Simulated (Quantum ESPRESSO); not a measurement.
# How LiBr (Fm-3m) screens a charge (Quantum ESPRESSO)

Aim: the relaxed cell of LiBr (Fm-3m) and its electronic and static dielectric tensors, which screen a charged defect from its periodic copies.

Program: Quantum ESPRESSO 7.5. Level of theory: Quantum ESPRESSO plane-wave DFT, PBEsol, GBRV 1.5 PBEsol potentials. Results are calculated unless marked as measured.

### 1. Set-up

The structure is cubic, space group Fm-3m (No. 225). Conventional cell: a = 5.445 Å, b = 5.445 Å, c = 5.445 Å, α = 90.00°, β = 90.00°, γ = 90.00°. Nearest to Li lie 6 Br at 2.72 Å. Nearest to Br lie 6 Li at 2.72 Å. Farther neighbours and most contacts between anions are not listed.

### 2. Relaxing cell and atoms

Linear response needs a structure at rest, so cell and atoms are relaxed first, and a last SCF run takes the basis of the final cell.

Contents of pw.in:

```
&CONTROL
  calculation = 'vc-relax'
  prefix = 'pwscf'
  outdir = './tmp'
  pseudo_dir = './pseudo'
  tprnfor = .true.
  tstress = .true.
  disk_io = 'low'
  nstep = 70
  forc_conv_thr = 0.00019
  etot_conv_thr = 0.0001
/
&SYSTEM
  ibrav = 0
  nat = 2
  ntyp = 2
  ecutwfc = 40
  ecutrho = 324
  nbnd = 9
  occupations = 'fixed'
/
&ELECTRONS
  conv_thr = 2d-09
  electron_maxstep = 100
  mixing_beta = 0.5
/
&IONS
  ion_dynamics = 'bfgs'
/
&CELL
  press_conv_thr = 0.3
/
ATOMIC_SPECIES
Li     6.9400 li_pbesol_v1.4.uspp.F.UPF
Br    79.9040 br_pbesol_v1.4.uspp.F.UPF
CELL_PARAMETERS angstrom
   0.0000000000    2.7226906000    2.7226906000
   2.7226906000    0.0000000000    2.7226906000
   2.7226906000    2.7226906000    0.0000000000
ATOMIC_POSITIONS crystal
Li     0.0000000000    0.0000000000    0.0000000000
Br     0.5000000000    0.5000000000    0.5000000000
K_POINTS automatic
8 8 8 0 0 0
```

Run with:

```sh
$ OMP_NUM_THREADS=1 mpirun -n 8 pw.x -nk 8 -in pw.in > pw.out
```

What it wrote:

```text
[shortened: banners, details of potentials and solvers, and blank lines are left out]
     Message from routine setup:
     using ibrav=0 with symmetry is DISCOURAGED, use correct ibrav instead
     K-points division:     npool     =       8
     G-vector sticks info
     bravais-lattice index     =            0
     lattice parameter (alat)  =       7.2763  a.u.
     unit-cell volume          =     272.4090 (a.u.)^3
     number of atoms/cell      =            2
     number of atomic types    =            2
     number of electrons       =        10.00
     number of Kohn-Sham states=            9
     kinetic-energy cutoff     =      40.0000  Ry
     charge density cutoff     =     324.0000  Ry
     scf convergence threshold =      2.0E-09
     mixing beta               =       0.5000
     number of iterations used =            8  plain     mixing
     energy convergence thresh.=      1.0E-04
     force convergence thresh. =      1.9E-04
     press convergence thresh. =      3.0E-01
     Exchange-correlation= SLA  PW   PSX  PSC
                           (   1   4  10   8   0   0   0)
     nstep                     =           70
     crystal axes: (cart. coord. in units of alat)
               a(1) = (   0.000000   0.707107   0.707107 )
               a(2) = (   0.707107   0.000000   0.707107 )
               a(3) = (   0.707107   0.707107   0.000000 )
     PseudoPot. # 1 for Li read from file:
     li_pbesol_v1.4.uspp.F.UPF
     Pseudo is Ultrasoft, Zval =  3.0
     PseudoPot. # 2 for Br read from file:
     br_pbesol_v1.4.uspp.F.UPF
     Pseudo is Ultrasoft + core correction, Zval =  7.0
[...]
atomic species   valence    mass     pseudopotential
     Li                3.00     6.94000     Li( 1.00)
     Br                7.00    79.90400     Br( 1.00)
     48 Sym. Ops., with inversion, found
     site n.     atom                  positions (alat units)
         1        Li     tau(   1) = (   0.0000000   0.0000000   0.0000000  )
         2        Br     tau(   2) = (   0.7071068   0.7071068   0.7071068  )
     number of k points=    29
                       cart. coord. in units 2pi/alat
        k(    1) = (   0.0000000   0.0000000   0.0000000), wk =   0.0039062
        k(    2) = (   0.0883883   0.0883883  -0.0883883), wk =   0.0312500
[...]
Dense  grid:    26813 G-vectors     FFT dimensions: (  45,  45,  45)
     Smooth grid:     9377 G-vectors     FFT dimensions: (  30,  30,  30)
     Check: negative core charge=   -0.000002
     starting charge       9.5492, renormalised to      10.0000
     Self-consistent Calculation
     iteration #  1     ecut=    40.00 Ry     beta= 0.50
     total energy              =     -55.11178340 Ry
     estimated scf accuracy    <       0.01865206 Ry
     iteration #  2     ecut=    40.00 Ry     beta= 0.50
[...]
total energy              =     -55.11102555 Ry
     estimated scf accuracy    <          4.8E-09 Ry
     iteration #  8     ecut=    40.00 Ry     beta= 0.50
[...]
k = 0.0000 0.0000 0.0000 (  1211 PWs)   bands (ev):
   -41.4664 -11.3826   2.1838   2.1838   2.1838   7.0820  12.6135  12.6135
[...]
k = 0.0884 0.0884-0.0884 (  1185 PWs)   bands (ev):
   -41.4662 -11.3141   1.5580   2.1381   2.1381   7.6245  11.8668  12.4740
[...]
[... the bands of further k-points are left out ...]
     highest occupied, lowest unoccupied level (ev):     2.1838    7.0820
!    total energy              =     -55.11102556 Ry
     estimated scf accuracy    <          3.9E-10 Ry
[...]
convergence has been achieved in   8 iterations
     Forces acting on atoms (cartesian axes, Ry/au):
     atom    1 type  1   force =     0.00000000   -0.00000000   -0.00000000
     atom    2 type  2   force =    -0.00000000    0.00000000    0.00000000
[...]
number of scf cycles    =   1
     number of bfgs steps    =   0
     enthalpy           new  =     -55.1110255551 Ry
     new trust radius        =       0.0029930522 bohr
[...]
new unit-cell volume =    271.66869 a.u.^3 (    40.25715 Ang^3 )
[...]
CELL_PARAMETERS (angstrom)
  -0.000000000   2.720221880   2.720221880
   2.720221880   0.000000000   2.720221880
[...]
ATOMIC_POSITIONS (crystal)
Li              -0.0000000000       -0.0000000000        0.0000000000
Br               0.5000000000        0.5000000000        0.5000000000
[...]
Self-consistent Calculation
[...]
k = 0.0000 0.0000 0.0000 (  1211 PWs)   bands (ev):
[...]
k = 0.0886 0.0886-0.0886 (  1185 PWs)   bands (ev):
[...]
[... the bands of further k-points are left out ...]
     highest occupied, lowest unoccupied level (ev):     2.2452    7.1740
!    total energy              =     -55.11108107 Ry
[...]
convergence has been achieved in   7 iterations
     Forces acting on atoms (cartesian axes, Ry/au):
[...]
Total force =     0.000000     Total SCF correction =     0.000000
          total   stress  (Ry/bohr**3)                   (kbar)     P=       -3.49
[...]
number of scf cycles    =   3
     number of bfgs steps    =   2
     enthalpy           old  =     -55.1110505491 Ry
     enthalpy           new  =     -55.1110810731 Ry
     CASE: enthalpy          _new < enthalpy          _old
     new trust radius        =       0.0067267305 bohr
[...]
new unit-cell volume =    268.90442 a.u.^3 (    39.84752 Ang^3 )
[...]
CELL_PARAMETERS (angstrom)
[...]
ATOMIC_POSITIONS (crystal)
[...]
Self-consistent Calculation
[...]
k = 0.0000 0.0000 0.0000 (  1211 PWs)   bands (ev):
[...]
k = 0.0890 0.0890-0.0890 (  1185 PWs)   bands (ev):
[...]
[... the bands of further k-points are left out ...]
     highest occupied, lowest unoccupied level (ev):     2.3610    7.3481
!    total energy              =     -55.11112135 Ry
[...]
convergence has been achieved in   8 iterations
     Forces acting on atoms (cartesian axes, Ry/au):
[...]
Total force =     0.000000     Total SCF correction =     0.000000
          total   stress  (Ry/bohr**3)                   (kbar)     P=        0.07
[...]
bfgs converged in   5 scf cycles and   4 bfgs steps
[...]
End of BFGS Geometry Optimization
     Final enthalpy           =     -55.1111213525 Ry
[...]
new unit-cell volume =    267.14587 a.u.^3 (    39.58693 Ang^3 )
[...]
CELL_PARAMETERS (angstrom)
[...]
ATOMIC_POSITIONS (crystal)
[...]
Self-consistent Calculation
[...]
c_bands:  3 eigenvalues not converged
     c_bands:  4 eigenvalues not converged
     c_bands:  5 eigenvalues not converged
     c_bands:  3 eigenvalues not converged
[...]
End of self-consistent calculation
          k = 0.0000 0.0000 0.0000 (  1139 PWs)   bands (ev):
   -41.2641 -11.2765   2.3610   2.3610   2.3610   7.3482  12.8048  12.8048
    12.8048
          k = 0.0890 0.0890-0.0890 (  1149 PWs)   bands (ev):
   -41.2639 -11.2049   1.7181   2.3136   2.3136   7.8928  12.0663  12.6780
    12.6781
     [... the bands of further k-points are left out ...]
     highest occupied, lowest unoccupied level (ev):     2.3610    7.3482
!    total energy              =     -55.11112026 Ry
[...]
The total energy is the sum of the following terms:
     one-electron contribution =      -7.93485333 Ry
     hartree contribution      =       6.37132185 Ry
     xc contribution           =     -23.06013608 Ry
     ewald contribution        =     -30.48745271 Ry
     convergence has been achieved in  10 iterations
     Forces acting on atoms (cartesian axes, Ry/au):
     atom    1 type  1   force =     0.00000000    0.00000000    0.00000000
     atom    2 type  2   force =     0.00000000    0.00000000    0.00000000
     Total force =     0.000000     Total SCF correction =     0.000000
          total   stress  (Ry/bohr**3)                   (kbar)     P=        0.08
   0.00000054  -0.00000000   0.00000000            0.08       -0.00        0.00
  -0.00000000   0.00000054  -0.00000000           -0.00        0.08       -0.00
[...]
JOB DONE.
```

Elapsed: 9.8 s, on 8 MPI ranks of Arm Neoverse V2, shared host; peak memory 0.58 GiB.

The volume goes from 40.37 to 39.59 Å³, a change of -1.9 %.

### 3. Response to a field and to displacements

After an SCF run on the relaxed cell, ph.x solves the response to a uniform field (electronic tensor, Born charges) and to each displacement at the zone centre; dynmat.x imposes the sum rule and adds the polar modes' share, which gives the static tensor.

Contents of pw.in:

```
&CONTROL
  calculation = 'scf'
  prefix = 'pwscf'
  outdir = './tmp'
  pseudo_dir = './pseudo'
  tprnfor = .true.
  disk_io = 'low'
/
&SYSTEM
  ibrav = 0
  nat = 2
  ntyp = 2
  ecutwfc = 40
  ecutrho = 324
  nbnd = 9
  occupations = 'fixed'
/
&ELECTRONS
  conv_thr = 2d-09
  electron_maxstep = 100
  mixing_beta = 0.5
/
ATOMIC_SPECIES
Li     6.9400 li_pbesol_v1.4.uspp.F.UPF
Br    79.9040 br_pbesol_v1.4.uspp.F.UPF
CELL_PARAMETERS angstrom
   0.0000000000    2.7051474919    2.7051474919
   2.7051474919    0.0000000000    2.7051474919
   2.7051474919    2.7051474919    0.0000000000
ATOMIC_POSITIONS crystal
Li     0.0000000000    0.0000000000    0.0000000000
Br     0.5000000000    0.5000000000    0.5000000000
K_POINTS automatic
8 8 8 0 0 0
```

Contents of ph.in:

```
dielectric tensors
&INPUTPH
  prefix = 'pwscf'
  outdir = './tmp'
  tr2_ph = 1d-15
  epsil = .true.
  trans = .true.
  fildyn = 'dyn'
  alpha_mix(1) = 0.5
/
0.0 0.0 0.0
```

Contents of dynmat.in:

```
&INPUT
  fildyn = 'dyn'
  asr = 'crystal'
  lperm = .true.
/
```

Run with:

```sh
$ OMP_NUM_THREADS=1 mpirun -n 8 pw.x -nk 8 -in pw.in > pw.out
$ OMP_NUM_THREADS=1 mpirun -n 8 ph.x -nk 8 -in ph.in > ph.out
$ OMP_NUM_THREADS=1 dynmat.x -in dynmat.in > dynmat.out
```

What it wrote:

```text
[shortened: banners, details of potentials and solvers, and blank lines are left out]
[banner, memory and clock lines left out]
     ./tmp/pwscf.save/
     IMPORTANT: XC functional enforced from input :
     Exchange-correlation= PBESOL
                           (   1   4  10   8   0   0   0)
     Any further DFT definition will be discarded
     Please, verify this is what you really want
     G-vector sticks info
     Check: negative core charge=   -0.000002
     Number and degeneracy of irreps per q-point
       N         xq(1)         xq(2)         xq(3)   N irreps
       1   0.000000000   0.000000000   0.000000000       2
        3   3
     Calculation of q =    0.0000000   0.0000000   0.0000000
     dielectric tensors
     bravais-lattice index     =            0
     lattice parameter (alat)  =       7.2294  a.u.
     unit-cell volume          =     267.1772 (a.u.)^3
     number of atoms/cell      =            2
     number of atomic types    =            2
     kinetic-energy cut-off    =      40.0000  Ry
     charge density cut-off    =     324.0000  Ry
     convergence threshold     =      1.0E-15
     beta                      =       0.5000
     number of iterations used =            4
     Exchange-correlation= PBESOL
                           (   1   4  10   8   0   0   0)
     crystal axes: (cart. coord. in units of alat)
               a(1) = (  0.0000  0.7071  0.7071 )
               a(2) = (  0.7071  0.0000  0.7071 )
               a(3) = (  0.7071  0.7071  0.0000 )
     Atoms inside the unit cell:
     site n.  atom      mass           positions (alat units)
        1  Li      6.9400   tau(    1) = (    0.00000    0.00000    0.00000  )
        2  Br     79.9040   tau(    2) = (    0.70711    0.70711    0.70711  )
     Computing dynamical matrix for
                    q = (   0.0000000   0.0000000   0.0000000 )
     49 Sym.Ops. (with q -> -q+G )
     G cutoff =  428.9384  (  26301 G-vectors)     FFT grid: ( 45, 45, 45)
     G cutoff =  211.8214  (   9185 G-vectors)  smooth grid: ( 30, 30, 30)
     number of k points=    29
                       cart. coord. in units 2pi/alat
        k(    1) = (   0.0000000   0.0000000   0.0000000), wk =   0.0039062
        k(    2) = (   0.0883883   0.0883883  -0.0883883), wk =   0.0312500
[...]
PseudoPot. # 1 for Li read from file:
     li_pbesol_v1.4.uspp.F.UPF
     Pseudo is Ultrasoft, Zval =  3.0
     PseudoPot. # 2 for Br read from file:
     br_pbesol_v1.4.uspp.F.UPF
     Pseudo is Ultrasoft + core correction, Zval =  7.0
[...]
Mode symmetry, O_h (m-3m)  point group:
     Electric field:
     Dielectric constant
     Born effective charges as d Force / d E
     Atomic displacements:
     There are    2 irreducible representations
     Representation     1      3 modes -  To be done
     Representation     2      3 modes -  To be done
     Alpha used in Ewald sum =   2.8000
     Electric Fields Calculation
      thresh= 1.000E-02 alpha_mix =  0.500 |ddv_scf|^2 =  1.252E-07
      thresh= 3.539E-05 alpha_mix =  0.500 |ddv_scf|^2 =  6.076E-09
      thresh= 7.795E-06 alpha_mix =  0.500 |ddv_scf|^2 =  8.833E-10
      thresh= 2.972E-06 alpha_mix =  0.500 |ddv_scf|^2 =  1.807E-12
      thresh= 1.344E-07 alpha_mix =  0.500 |ddv_scf|^2 =  2.517E-14
      thresh= 1.587E-08 alpha_mix =  0.500 |ddv_scf|^2 =  1.350E-15
      thresh= 3.675E-09 alpha_mix =  0.500 |ddv_scf|^2 =  4.750E-18
     End of electric fields calculation
          Dielectric constant in cartesian axis
          (       3.566841007      -0.000000000      -0.000000000 )
          (      -0.000000000       3.566841007      -0.000000000 )
          (       0.000000000      -0.000000000       3.566841007 )
          Effective charges (d Force / dE) in cartesian axis without acoustic sum rule applied (asr)
           atom    1  Li    Mean Z*:        1.22317
      Ex  (        1.22317       -0.00000       -0.00000 )
      Ey  (       -0.00000        1.22317        0.00000 )
      Ez  (        0.00000        0.00000        1.22317 )
           atom    2  Br    Mean Z*:       -1.22282
      Ex  (       -1.22282        0.00000        0.00000 )
      Ey  (        0.00000       -1.22282       -0.00000 )
      Ez  (       -0.00000        0.00000       -1.22282 )
          Effective charges Sum: Mean:        0.00034
              0.00034        0.00000       -0.00000
              0.00000        0.00034        0.00000
[...]
Effective charges (d Force / dE) in cartesian axis with asr applied:
           atom    1  Li    Mean Z*:        1.22300
      E*x (        1.22300       -0.00000       -0.00000 )
      E*y (       -0.00000        1.22300        0.00000 )
      E*z (        0.00000       -0.00000        1.22300 )
           atom    2  Br    Mean Z*:       -1.22300
      E*x (       -1.22300        0.00000        0.00000 )
      E*y (        0.00000       -1.22300       -0.00000 )
      E*z (       -0.00000        0.00000       -1.22300 )
     Representation #   1 modes #   1   2   3
     Self-consistent Calculation
[...]
Self-consistent Calculation
      thresh= 1.000E-02 alpha_mix =  0.500 |ddv_scf|^2 =  5.541E-08
      thresh= 2.354E-05 alpha_mix =  0.500 |ddv_scf|^2 =  9.196E-09
      thresh= 9.589E-06 alpha_mix =  0.500 |ddv_scf|^2 =  1.593E-10
      thresh= 1.262E-06 alpha_mix =  0.500 |ddv_scf|^2 =  7.757E-12
      thresh= 2.785E-07 alpha_mix =  0.500 |ddv_scf|^2 =  3.468E-14
      thresh= 1.862E-08 alpha_mix =  0.500 |ddv_scf|^2 =  3.357E-15
      thresh= 5.794E-09 alpha_mix =  0.500 |ddv_scf|^2 =  2.443E-17
     End of self-consistent calculation
     Convergence has been achieved
     Number of q in the star =    1
     List of q in the star:
          1   0.000000000   0.000000000   0.000000000
          Dielectric constant in cartesian axis
          (       3.566841007      -0.000000000      -0.000000000 )
          (      -0.000000000       3.566841007      -0.000000000 )
          (       0.000000000      -0.000000000       3.566841007 )
          Effective charges (d Force / dE) in cartesian axis without acoustic sum rule applied (asr)
           atom    1  Li    Mean Z*:        1.22317
      Ex  (        1.22317       -0.00000       -0.00000 )
      Ey  (       -0.00000        1.22317        0.00000 )
      Ez  (        0.00000        0.00000        1.22317 )
           atom    2  Br    Mean Z*:       -1.22282
      Ex  (       -1.22282        0.00000        0.00000 )
      Ey  (        0.00000       -1.22282       -0.00000 )
      Ez  (       -0.00000        0.00000       -1.22282 )
          Effective charges Sum: Mean:        0.00034
              0.00034        0.00000       -0.00000
              0.00000        0.00034        0.00000
[...]
Effective charges (d Force / dE) in cartesian axis with asr applied:
           atom    1  Li    Mean Z*:        1.22300
      E*x (        1.22300       -0.00000       -0.00000 )
      E*y (       -0.00000        1.22300        0.00000 )
      E*z (        0.00000       -0.00000        1.22300 )
           atom    2  Br    Mean Z*:       -1.22300
      E*x (       -1.22300        0.00000        0.00000 )
      E*y (        0.00000       -1.22300       -0.00000 )
      E*z (       -0.00000        0.00000       -1.22300 )
     Diagonalizing the dynamical matrix
     q = (    0.000000000   0.000000000   0.000000000 )
 **************************************************************************
     freq (    1) =      -0.366546 [THz] =     -12.226673 [cm-1]
     freq (    2) =      -0.366546 [THz] =     -12.226673 [cm-1]
     freq (    3) =      -0.366546 [THz] =     -12.226673 [cm-1]
     freq (    4) =       5.266403 [THz] =     175.668279 [cm-1]
     freq (    5) =       5.266403 [THz] =     175.668279 [cm-1]
     freq (    6) =       5.266403 [THz] =     175.668279 [cm-1]
 **************************************************************************
     Mode symmetry, O_h (m-3m)  point group:
     freq (   1-   3) =        -12.2  [cm-1]   --> T_1u G_15  G_4- I
     freq (   4-   6) =        175.7  [cm-1]   --> T_1u G_15  G_4- I
     INITIALIZATION:
     DIELECTRIC CONSTANT AND EFFECTIVE CHARGES:
     DYNAMICAL MATRIX:
      Additional routines
```

The job ended after 32 s (8 MPI ranks; peak memory 0.75 GiB; 4.2 min of CPU time).

dynmat.x ends with

```
# mode   [cm-1]    [THz]      IR
    1     -0.00   -0.0000    0.0000
    2      0.00    0.0000    0.0000
    3      0.00    0.0000    0.0000
    4    178.75    5.3589    5.4042
    5    178.75    5.3589    5.4042
    6    178.75    5.3589    5.4042

Electronic dielectric permittivity tensor (relative, adimensional)
         3.566841   -0.000000    0.000000
        -0.000000    3.566841   -0.000000
        -0.000000   -0.000000    3.566841

 ... with zone-center polar mode contributions
        12.677890    0.000000    0.000000
         0.000000   12.677890    0.000000
         0.000000    0.000000   12.677890
```

Electronic dielectric tensor:

```
3.57 0.00 0.00
0.00 3.57 0.00
0.00 0.00 3.57
```

Static dielectric tensor:

```
12.68  0.00  0.00
 0.00 12.68  0.00
 0.00  0.00 12.68
```

Optical modes at the zone centre without the long-range field (cm⁻¹): 179, 179, 179.

### 4. What came out

```
electronic dielectric constant, mean              : 3.57
static dielectric constant, mean                  : 12.68
lowest optical mode                               : 179 cm⁻¹
highest optical mode without the long-range field : 179 cm⁻¹
```

In words: The electrons alone screen by 3.57 on average and the ions raise this to 12.68, so the ions give 72 % of the static constant. All optical modes are real, so the cell is stable against zone-centre distortions; other wavevectors weren't tested. Before the sum rule the lowest modes stood at -12 cm⁻¹, a measure of the numerical error of soft modes. A semilocal functional tends to give too large an electronic constant, the mesh wasn't converged for it, and all is harmonic and at 0 K.

[Logs are printed without paths, hosts, clocks, repeated set-up lines and the standing remarks that a program may print on its own settings, such as how far it seeks lower states.]

[Hosts, paths, dates, database ids (printed as entryN), source tags and the programs' standing remarks are cut or masked in the printed files.]
